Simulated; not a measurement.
# Optical spectrum of Sn2SO (model structure), level by level, part 2 of 2

Aim: to see which settings the spectrum of Sn2SO (model structure) depends on, and what each costs. The structure is a model built here, which may or may not match a known phase. It was built so: 1 of the 2 S atoms of the cell replaced by O in the P-1 structure of SnS.

DFT, PBE, plane-wave PAW, default files, scalar-relativistic, independent-particle optical response without local fields.

So far, electronic dielectric constant ε∞, mean over x, y and z (by symmetry where fewer were run): step 3 (spectrum) 10.2.

### Step 7. Second-order susceptibility

Perturbation theory gives the static χ(2) as a third derivative of the energy, with local fields and without empty bands; it vanishes with a centre of inversion.

This step: DFT, PBE, plane-wave PAW, default files, scalar-relativistic, static second-order response by perturbation theory.

The input, input.yaml:

```yaml
crystal:
  lattice:
    - [4.6262328853, 0.0014121613, -0.1770696163]
    - [0.0021332411, 3.671009829, 0.1147507698]
    - [-0.3274182925, 1.6846518557, 5.6994863623]
  atoms:
    - { symbol: Sn, position: [0.8030792672, 0.6326608605, 0.7309126766] }
    - { symbol: Sn, position: [0.3904315104, 0.3839654739, 0.2362556381] }
    - { symbol: S, position: [0.184883612, 0.1660287909, 0.6655342746] }
    - { symbol: O, position: [0.6216056104, 0.8173448747, 0.3672974108] }
kpoints:
  mp_grid: { grid: [5, 7, 4] }
scf:
  occupations: { method: fixed }
hamiltonian:
  xc: pbe
  pseudopotentials: { kind: paw }
dielectric:
  raman: true
```

Launch:

```bash
$ dft run input.yaml --threads 4 --pin off --max-ram 8192MiB --backend cpu --events-out ev --progress --plain --runs-dir out
```

Numbers of over 12 decimals in the logs are rounded to 6 here.

The log of the run:

```text
Engine: dft, aarch64-unknown-linux-gnu
Pseudopotentials: kind: paw
Pseudopotential: Sn, paw, valence charge 14, recommended cutoff 420 eV (normal), Sn.paw
Pseudopotential: S, paw, valence charge 6, recommended cutoff 420 eV (normal), S.paw
Pseudopotential: O, paw, valence charge 6, recommended cutoff 420 eV (normal), O.paw
Functional definition: PBE
  parameter kappa = 0.804
  parameter beta = 0.066725
  exchange = pbe_x(kappa = kappa, mu = beta*pi^2/3)
  correlation = pbe_c(beta = beta)
Crystal: 4 atoms, lattice volume = 95.686 Å³
Basis set: ecut = 420 eV, 1845 PW (Γ), exchange–correlation on 64×50×80 points (8 copies of the dense FFT grid, shifted against one another)
Bands: 24, of which v1, the nominal top of the filled ones, is band 20 counted from 1 (19 counted from 0)
Symmetry: 1 space group operations
k-points: 71 of 140 (time reversal used)
Non-local potential: Sn, projectors of the file, l = 0: 2, l = 1: 2, l = 2: 2, l = 3: 2
Non-local potential: S, projectors of the file, l = 0: 2, l = 1: 2, l = 2: 2
Non-local potential: O, projectors of the file, l = 0: 2, l = 1: 2, l = 2: 1
PAW form: soft (Blöchl's): semilocal exchange-correlation on the pseudo side does not see the compensation charge
PAW one-centre angular grid: Sn, 590 points (default); XC on 64 Gauss nodes
PAW one-centre angular grid: S, 110 points (default); XC on 64 Gauss nodes
PAW one-centre angular grid: O, 110 points (default); XC on 64 Gauss nodes
Initial density: superposition of atomic densities (neutral atoms: chi_scale 0, normalization atom), corrected by the library's trained network
Initial wavefunctions: pseudopotential atomic-orbital guess
Functional: x = pbe(κ = 0.804, μ = 0.219515), c = pbe(β = 0.066725)
SCF iter   1: F=—  HF=-13518.496322 eV  |F-HF|=—  |Δ(HF+E_count)|=         —  Δρ=2.17e-3  dr2=5.36e-3  ethr=1.77e-3  ⟨swp⟩=5.0  Hψ=6808  notcnv=0  defer=127
preconditioner: auto → Resta (q_TF=auto, 2.359 Å⁻¹)  ε∞=3.1  [insulator: Δε(μ)=1.233 eV  Ē_g=16.721 eV  n_scr=22 (ndim 8)  ℏωp=24.0 eV  f_vac=0.044  ε∞_Penn≈3.1]
SCF iter   2: F=—  HF=-13518.494666 eV  |F-HF|=—  |Δ(HF+E_count)|=   1.66e-3  Δρ=1.20e-3  dr2=1.39e-3  ethr=1.34e-5  ⟨swp⟩=2.0  Hψ=3686  notcnv=0  defer=142
SCF iter   3: F=—  HF=-13518.494790 eV  |F-HF|=—  |Δ(HF+E_count)|=   1.24e-4  Δρ=7.60e-4  dr2=5.56e-4  ethr=3.48e-6  ⟨swp⟩=2.0  Hψ=2556  notcnv=0  defer=142
SCF iter   4: F=—  HF=-13518.494830 eV  |F-HF|=—  |Δ(HF+E_count)|=   4.02e-5  Δρ=2.43e-4  dr2=6.68e-5  ethr=1.39e-6  ⟨swp⟩=2.0  Hψ=2556  notcnv=0  defer=142
SCF iter   5: F=—  HF=-13518.494842 eV  |F-HF|=—  |Δ(HF+E_count)|=   1.19e-5  Δρ=8.57e-5  dr2=8.31e-6  ethr=1.67e-7  ⟨swp⟩=2.0  Hψ=2233  notcnv=0  defer=61
SCF iter   6: F=—  HF=-13518.494849 eV  |F-HF|=—  |Δ(HF+E_count)|=   6.73e-6  Δρ=2.16e-5  dr2=5.28e-7  ethr=2.08e-8  ⟨swp⟩=3.0  Hψ=3124  notcnv=0
SCF iter   7: F=—  HF=-13518.494849 eV  |F-HF|=—  |Δ(HF+E_count)|=   9.72e-7  Δρ=7.67e-6  dr2=9.11e-8  ethr=1.32e-9  ⟨swp⟩=2.0  Hψ=2754  notcnv=0
SCF iter   8: F=—  HF=-13518.494850 eV  |F-HF|=—  |Δ(HF+E_count)|=   8.90e-8  Δρ=1.87e-6  dr2=4.26e-9  ethr=2.28e-10  ⟨swp⟩=2.0  Hψ=2331  notcnv=0
SCF iter   9: F=—  HF=-13518.494850 eV  |F-HF|=—  |Δ(HF+E_count)|=   8.19e-9  Δρ=6.94e-7  dr2=4.53e-10  ethr=1.07e-11  ⟨swp⟩=2.0  Hψ=3114  notcnv=0
SCF iter  10: F=-13518.494850 eV  HF=-13518.494850 eV  |F-HF|=1.82e-11  |Δ(HF+E_count)|=  9.09e-11  Δρ=1.38e-7  dr2=2.90e-11  ethr=1.00e-12  ⟨swp⟩=5.0  Hψ=6239  notcnv=0
SCF 1 converged in 10 iterations: F = -13518.494850 eV  dr2 = 2.90e-11
[...]
NSCF: frozen V_eff on 6 k-points
DFPT response loops at Γ: preconditioner auto → Resta (q_TF=auto, 2.359 Å⁻¹)  ε∞=7.0 (no band partly filled); β = 1.00, the filter's whole step (`scf.mixing.beta` (0.50) is not read by the response loops at its default; to damp them type it under 1.00, their step now; it binds the ground state too); Broyden in place of MSR1
── the response to a field inside a basis, on 10×12×8 k-points: an SCF that follows is theirs, and a resumed run solves both again ──
Bands: 21, of which v1, the nominal top of the filled ones, is band 20 counted from 1 (19 counted from 0)
k-points: 480
[...]
Eigensolver: Dense (480 Hₖ)
[...]
SCF 1 converged in 7 iterations: F = -13518.487888 eV  dr2 = 3.06e-11
DFPT response loops at Γ: preconditioner auto → Resta (q_TF=auto, 2.359 Å⁻¹)  ε∞=6.9 (no band partly filled); β = 1.00, the filter's whole step (`scf.mixing.beta` (0.50) is not read by the response loops at its default; to damp them type it under 1.00, their step now; it binds the ground state too); Broyden in place of MSR1
DFPT response loops at Γ: mixed as the last ones told, above
```

It took 20 min on 4 threads of Arm Neoverse V2, shared host; peak memory 4 GiB.

The run was cut off at the time limit after its SCF cycle had converged; no result of it is taken.

### Step 8. Runs side by side

Missteps, static runs and runs along another axis are left out of this table.

Times are for 4 threads of Arm Neoverse V2, shared host. Results by setting:

```
no.                                              run  least direct gap on the mesh (eV)  centre of weight of the strongest loss peak in the window (eV)  electronic dielectric constant ε∞, mean over x, y and z (by symmetry where fewer were run)     time  memory (GiB)
  1                                         spectrum                              1.298                                                           15.47                                                                                       10.21  3.1 min           3.5
  2  sum at the mesh points, 7×9×6 (k not converged)                              1.217                                                           15.43                                                                                       10.21     60 s           1.4
  3                            norm-conserving files                              1.302                                                           15.46                                                                                       10.19   17 min           6.1
  4              all-electron LAPW (k not converged)                              1.300                                                           15.72                                                                                       10.15  7.5 min           2.6
```

### Step 9. Results

| Quantity | Value |
| --- | --- |
| electronic dielectric constant ε∞, mean over x, y and z (by symmetry where fewer were run) (independent particles) | 10.2 |
| absorption onset, first axis (α over 10⁴ cm⁻¹, or the direct gap if that lies higher) | 1.33 eV |
| main peak of Im epsilon, first axis | 3.18 eV |
| centre of weight of the strongest loss peak in the window, first axis | 15.5 eV |
| photocurrent from vertical transitions in a film 500 nm thick on a perfect mirror (two passes), AM1.5G, no front reflection, all carriers collected | 35.5 mA/cm² |

In words: ε∞ changes by under 1 % in “norm-conserving files”, “all-electron LAPW, against the summed bands alone” and “sum at the mesh points, 7×9×6”. The absorption coefficient passes 10⁴ cm⁻¹ at 1.33 eV, in the infrared, so it absorbs across the visible. Across the runs of step 8 the least direct gap on the mesh runs from 1.22 eV (sum at the mesh points, 7×9×6 (k not converged)) to 1.30 eV (norm-conserving files), while the wall time spans a factor of 17. Excitons and phonon-assisted transitions are missing, and so are local fields; PBE gaps are as a rule too small, which pulls the onset down and ε∞ up. In the base run ε includes the program's bounded estimate of what the bands above those summed add. Spin-orbit coupling is left out although heavy atoms are present. Besides steps told in other documents, this task had 1 step that ran out of time; those not told in a step above aren't shown.

[Logs are printed without paths, hosts, clocks, repeated set-up lines and the standing remarks that a program may print on its own settings, such as how far it seeks lower states.]

[Hosts, paths, dates, database ids (printed as entryN), source tags and the programs' standing remarks are cut or masked in the printed files.]
